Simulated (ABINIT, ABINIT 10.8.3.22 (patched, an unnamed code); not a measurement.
**KF (Carobbiite): G0W0 with ABINIT, start to end**

Wanted: ground state, empty states, screening and self-energy for KF (Carobbiite).

Calculated with ABINIT 10.8.3.22 (patched build); LDA and many-body steps on it, plane waves.

Report form: the programs' logs are mostly left out.

## (1) The structure

The structure is cubic, space group Fm-3m (No. 225). The conventional cell has a = 5.344 Å, b = 5.344 Å, c = 5.344 Å, α = 90.00°, β = 90.00°, γ = 90.00°. K has 6 F at 2.67 Å nearest. Nearest to F lie 6 K at 2.67 Å. Farther neighbours and most contacts between anions are not listed.

Structure file:

```cif
data_structure
_symmetry_space_group_name_H-M 'P 1'
_symmetry_Int_Tables_number 1
_cell_length_a 3.7786
_cell_length_b 3.7786
_cell_length_c 3.7786
_cell_angle_alpha 60.000
_cell_angle_beta 60.000
_cell_angle_gamma 60.000
_cell_volume 38.15
loop_
_atom_site_label
_atom_site_type_symbol
_atom_site_fract_x
_atom_site_fract_y
_atom_site_fract_z
_atom_site_occupancy
K1 K 0.00000 0.00000 0.00000 1
F2 F 0.50000 0.50000 0.50000 1
```

The cell and positions come from the Crystallography Open Database and are kept as given unless a step says otherwise.

## (2) Ground state

This step: ABINIT 10.8.3.22 (patched build); DFT, LDA, plane waves, norm-conserving pseudopotentials.

The ground-state density comes first.

run.abi

```
acell 3*1.0 Angstrom
rprim 
  -0.000000000000 2.671850000000 2.671850000000
  2.671850000000 -0.000000000000 2.671850000000
  2.671850000000 2.671850000000 0.000000000000
ntypat 2
znucl 19 9
natom 2
typat 1 2
xred 
  0.000000000000 0.000000000000 0.000000000000
  0.500000000000 0.500000000000 0.500000000000
pp_dirpath "pseudos"
pseudos "K.upf, F.upf"
ecut 36
ngkpt 6 6 6
nshiftk 1
shiftk 0 0 0
kptopt 1
chksymbreak 0
nband 13
occopt 1
tolvrs 1e-10
nstep 60
prtwf 0
optforces 0
optstress 0
indata_prefix "in"
outdata_prefix "out"
tmpdata_prefix "tmp"
```

On the command line:

```
> abinit run.abi > log
```

The job ended after 16 s (1 MPI rank of Arm Neoverse V1, shared host; peak memory 0.07 GiB).

This step gave:

```yaml
total_energy: -1486.1318 eV
gap: 5.822 eV
k_of_the_valence_top: 0, 0, 0
k_of_the_conduction_bottom: 0, 0, 0
least_direct_gap: 5.822 eV
```

The gap is direct, at Γ.

## (3) Bands along the symmetry lines

The cheap functional maps the bands first; the places of the edges decide which points the dearer methods must see.

run.abi

```
acell 3*1.0 Angstrom
rprim 
  -0.000000000000 2.671850000000 2.671850000000
  2.671850000000 -0.000000000000 2.671850000000
  2.671850000000 2.671850000000 0.000000000000
ntypat 2
znucl 19 9
natom 2
typat 1 2
xred 
  0.000000000000 0.000000000000 0.000000000000
  0.500000000000 0.500000000000 0.500000000000
pp_dirpath "pseudos"
pseudos "K.upf, F.upf"
ecut 36
iscf -2
irdden 1
kptopt 0
nkpt 50
kpt 
  0.00000000 0.00000000 0.00000000
  0.06250000 0.00000000 0.06250000
  0.12500000 0.00000000 0.12500000
  0.18750000 0.00000000 0.18750000
  0.25000000 0.00000000 0.25000000
  0.31250000 0.00000000 0.31250000
  0.37500000 0.00000000 0.37500000
  0.43750000 0.00000000 0.43750000
  0.50000000 0.00000000 0.50000000
  0.51562500 0.03125000 0.51562500
  0.53125000 0.06250000 0.53125000
  0.54687500 0.09375000 0.54687500
  0.56250000 0.12500000 0.56250000
  0.57812500 0.15625000 0.57812500
  0.59375000 0.18750000 0.59375000
  0.60937500 0.21875000 0.60937500
  0.62500000 0.25000000 0.62500000
  0.37500000 0.37500000 0.75000000
  0.32812500 0.32812500 0.65625000
  0.28125000 0.28125000 0.56250000
  0.23437500 0.23437500 0.46875000
  0.18750000 0.18750000 0.37500000
  0.14062500 0.14062500 0.28125000
  0.09375000 0.09375000 0.18750000
  0.04687500 0.04687500 0.09375000
  0.00000000 0.00000000 0.00000000
  0.06250000 0.06250000 0.06250000
  0.12500000 0.12500000 0.12500000
  0.18750000 0.18750000 0.18750000
  0.25000000 0.25000000 0.25000000
  0.31250000 0.31250000 0.31250000
  0.37500000 0.37500000 0.37500000
  0.43750000 0.43750000 0.43750000
  0.50000000 0.50000000 0.50000000
  0.50000000 0.46875000 0.53125000
  0.50000000 0.43750000 0.56250000
  0.50000000 0.40625000 0.59375000
  0.50000000 0.37500000 0.62500000
  0.50000000 0.34375000 0.65625000
  0.50000000 0.31250000 0.68750000
  0.50000000 0.28125000 0.71875000
  0.50000000 0.25000000 0.75000000
  0.50000000 0.21875000 0.71875000
  0.50000000 0.18750000 0.68750000
  0.50000000 0.15625000 0.65625000
  0.50000000 0.12500000 0.62500000
  0.50000000 0.09375000 0.59375000
  0.50000000 0.06250000 0.56250000
  0.50000000 0.03125000 0.53125000
  0.50000000 0.00000000 0.50000000
istwfk *1
nband 15
nbdbuf 2
tolwfr 1e-08
nstep 40
prtwf 0
prtvol 0
indata_prefix "in"
outdata_prefix "out"
tmpdata_prefix "tmp"
```

On the command line:

```
> abinit run.abi > log
```

Wall time 30 s (1 MPI rank); peak memory 0.09 GiB.

Numbers from this step:

```
gap                        : 5.822 eV
k of the valence top       : 0, 0, 0
k of the conduction bottom : 0, 0, 0
least direct gap           : 5.822 eV
```

The gap is 5.822 eV, as in the run before at this level.

The electronic bands at the labelled points (eV, zero at the top of the highest filled band; v1 is the highest filled band, c1 the lowest empty one):

| point | v4 | v3 | v2 | v1 | c1 | c2 | c3 | c4 |
| --- | --- | --- | --- | --- | --- | --- | --- | --- |
| Γ | -9.09 | 0.00 | 0.00 | 0.00 | 5.82 | 10.54 | 10.54 | 10.54 |
| halfway | -9.20 | -0.51 | -0.05 | -0.05 | 7.65 | 8.94 | 12.02 | 12.02 |
| X | -9.32 | -0.21 | -0.05 | -0.05 | 7.94 | 10.14 | 11.40 | 13.51 |
| halfway | -9.30 | -0.21 | -0.14 | -0.10 | 8.16 | 10.38 | 11.06 | 13.51 |
| U | -9.25 | -0.35 | -0.20 | -0.19 | 8.69 | 10.43 | 10.93 | 13.48 |
| jump to K | -9.25 | -0.35 | -0.20 | -0.19 | 8.69 | 10.43 | 10.93 | 13.48 |
| halfway | -9.09 | -0.57 | -0.29 | -0.09 | 7.89 | 9.60 | 11.53 | 11.61 |
| Γ | -9.09 | 0.00 | 0.00 | 0.00 | 5.82 | 10.54 | 10.54 | 10.54 |
| halfway | -9.11 | -0.46 | -0.18 | -0.18 | 7.35 | 9.87 | 11.29 | 11.29 |
| L | -9.13 | -0.84 | -0.36 | -0.36 | 8.80 | 10.24 | 11.96 | 11.96 |
| halfway | -9.16 | -0.60 | -0.29 | -0.26 | 9.13 | 9.80 | 11.55 | 12.61 |
| W | -9.18 | -0.42 | -0.16 | -0.16 | 9.47 | 9.47 | 11.08 | 13.22 |
| halfway | -9.25 | -0.24 | -0.20 | -0.09 | 8.38 | 10.57 | 10.73 | 13.46 |
| X | -9.32 | -0.21 | -0.05 | -0.05 | 7.94 | 10.14 | 11.40 | 13.51 |

## (4) Empty states on the mesh, 4×4×4 mesh, 102 bands

The sums over transitions need many empty states on a uniform mesh; this step solves for them.

run.abi

```
acell 3*1.0 Angstrom
rprim 
  -0.000000000000 2.671850000000 2.671850000000
  2.671850000000 -0.000000000000 2.671850000000
  2.671850000000 2.671850000000 0.000000000000
ntypat 2
znucl 19 9
natom 2
typat 1 2
xred 
  0.000000000000 0.000000000000 0.000000000000
  0.500000000000 0.500000000000 0.500000000000
pp_dirpath "pseudos"
pseudos "K.upf, F.upf"
ecut 36
ngkpt 4 4 4
nshiftk 1
shiftk 0 0 0
kptopt 1
chksymbreak 0
iscf -2
irdden 1
istwfk *1
nband 102
nbdbuf 8
tolwfr 1e-09
nstep 60
prtvol 0
indata_prefix "in"
outdata_prefix "out"
tmpdata_prefix "tmp"
```

On the command line:

```
> abinit run.abi > log
```

The job ended after 53 s (1 MPI rank; peak memory 0.09 GiB).

Numbers from this step:

| Quantity | Value |
| --- | --- |
| gap | 5.822 eV |
| k of the valence top | 0, 0, 0 |
| k of the conduction bottom | 0, 0, 0 |
| least direct gap | 5.822 eV |
| k points computed | 8 |
| lowest point of the top converged band, above the valence top | 93.5193 eV |

On this mesh the gap is 5.822 eV.

## (5) Screening, 4×4×4 mesh, 94 bands, screening to 176.9 eV

The RPA dielectric matrix is built and inverted for each q.

This step: RPA screening on LDA, plane waves, norm-conserving pseudopotentials.

run.abi: that of step 4 with these lines changed.

```diff
@@ -20,10 +20,11 @@
 chksymbreak 0
-iscf -2
-irdden 1
 istwfk *1
-nband 102
-nbdbuf 8
-tolwfr 1e-09
-nstep 60
-prtvol 0
+occopt 1
+irdwfk 1
+optdriver 3
+nband 94
+ecuteps 6.5
+inclvkb 2
+awtr 1
+symchi 1
 indata_prefix "in"
```

On the command line:

```
> abinit run.abi > log
```

Run time: 44 s. Hardware: 1 MPI rank; peak memory 0.33 GiB.

This step gave:

```yaml
eps_infinity_with_local_fields_on_this_mesh_along_the_program_s_q_direction: 1.955
the_same_without_local_fields: 2.168
plasma_frequency: 24.05 eV
plane_waves_in_the_screening_matrix: 181
```

Local fields lower ε∞ by 10 %. On a Γ-centred mesh this coarse the value itself is usually too large, while a short band sum pulls it down.

## (6) Self-energy, 4×4×4 mesh, 94 bands, screening to 176.9 eV

The self-energy is evaluated for the states that the input lists, and the levels follow from it, in one-shot runs by the linearised quasiparticle equation.

This step: G0W0 on LDA, plane waves, norm-conserving pseudopotentials.

run.abi: that of step 5 with these lines changed.

```diff
@@ -23,8 +23,15 @@
 irdwfk 1
-optdriver 3
+optdriver 4
 nband 94
+gwcalctyp 0
+ecutsigx 36
+symsigma 1
+nkptgw 1
+kptgw 
+  0.0000000000 0.0000000000 0.0000000000
+bdgw 
+  6 12
 ecuteps 6.5
-inclvkb 2
-awtr 1
-symchi 1
+irdscr 1
+ppmodel 1
 indata_prefix "in"
```

On the command line:

```
> abinit run.abi > log
```

Run time: 11 s. Hardware: 1 MPI rank; peak memory 0.34 GiB.

Numbers from this step:

- G0W0 gap on the points computed: 9.813 eV
- starting gap on the mesh: 5.822 eV
- k of the valence top: 0, 0, 0
- k of the conduction bottom: 0, 0, 0
- Z at the valence top: 0.803
- Z at the conduction bottom: 0.894
- least direct G0W0 gap on the computed points: 9.813 eV

The gap on the mesh goes from 5.82 eV to 9.81 eV, a correction of +3.99 eV.

Limits: finite bands, cutoff and mesh; coarse k mesh. v1 is the top filled band, c1 the lowest empty one. Levels before and after the correction, in eV, zero at the valence-band top of each column:

|  | conduction bottom | valence top |
| --- | --- | --- |
| Kohn-Sham | 5.82 | 0.00 |
| G0W0 | 9.81 | 0.00 |

|  | level | energy (eV) |
| --- | --- | --- |
| Kohn-Sham | Γ v3-v1 | 0.000 |
| Kohn-Sham | Γ c1 | 5.822 |
| Kohn-Sham | Γ c2-c4 | 10.544 |
| G0W0 | Γ v3-v1 | 0.000 |
| G0W0 | Γ c1 | 9.813 |
| G0W0 | Γ c2-c4 | 15.647 |

## (7) Where the time went

Times are wall times on 1 MPI rank of Arm Neoverse V1, shared host, good to a factor of about two.

| step | time | share | memory (GiB) |
| --- | --- | --- | --- |
| ground state | 16 s | 10 % | 0.07 |
| bands along the symmetry lines | 30 s | 19 % | 0.09 |
| empty states on the mesh | 53 s | 34 % | 0.09 |
| screening | 44 s | 28 % | 0.33 |
| self-energy | 11 s | 7 % | 0.34 |

## (8) Results

```yaml
lda_gap: 5.82 eV, direct
g0w0_gap_on_the_mesh: 9.81 eV
gw_settings: 4×4×4 mesh, 94 bands, screening to 176.9 eV, Godby-Needs plasmon pole
known_limits: not at the basis limit; coarse k mesh
```

G0W0 moves the gap on the mesh from 5.82 eV to 9.81 eV (+3.99 eV), with Z of 0.80 and 0.89 at the edges. Local fields lower the RPA ε∞ on this mesh from 2.17 to 1.96; a Γ-centred mesh this coarse tends to raise both, most where the direct gap is narrow, while a short band sum lowers them. Only 1 of the mesh's irreducible points was corrected, so a valley elsewhere could overtake. Bands and cutoff are finite, so the gap is not at the basis limit. The miss can reach some tenths of an eV and take either sign; the mesh is an error of its own. In the G0W0 run levels were corrected at 1 k point alone, so a gap called «on the mesh» is the least over those, and an edge elsewhere would be missed. The 4×4×4 mesh is coarse for this cell, which bears on the long-range parts of exchange and screening.

[Paths, hosts, dates, memory and timing lines, banners, echoed tables and standing remarks are left out of the program output.]

[Logs are printed without paths, hosts, clocks, repeated set-up lines and the standing remarks that a program may print on its own settings, such as how far it seeks lower states.]

[Runs of the session that timed out or met a known fault of the program may be left out.]

[Hosts, paths, dates, database ids (printed as entryN), source tags and the programs' standing remarks are cut or masked in the printed files.]

[G0W0 gaps are taken among the corrected bands and points alone; a level outside them can change the order at an edge.]

[Where the unnamed code stands beside ABINIT at settings called matched, ABINIT's density can come from a denser mesh and the files from another edition; pairs whose starting gaps differed by over 0.03 eV were left out, so agreement reads better than it is.]
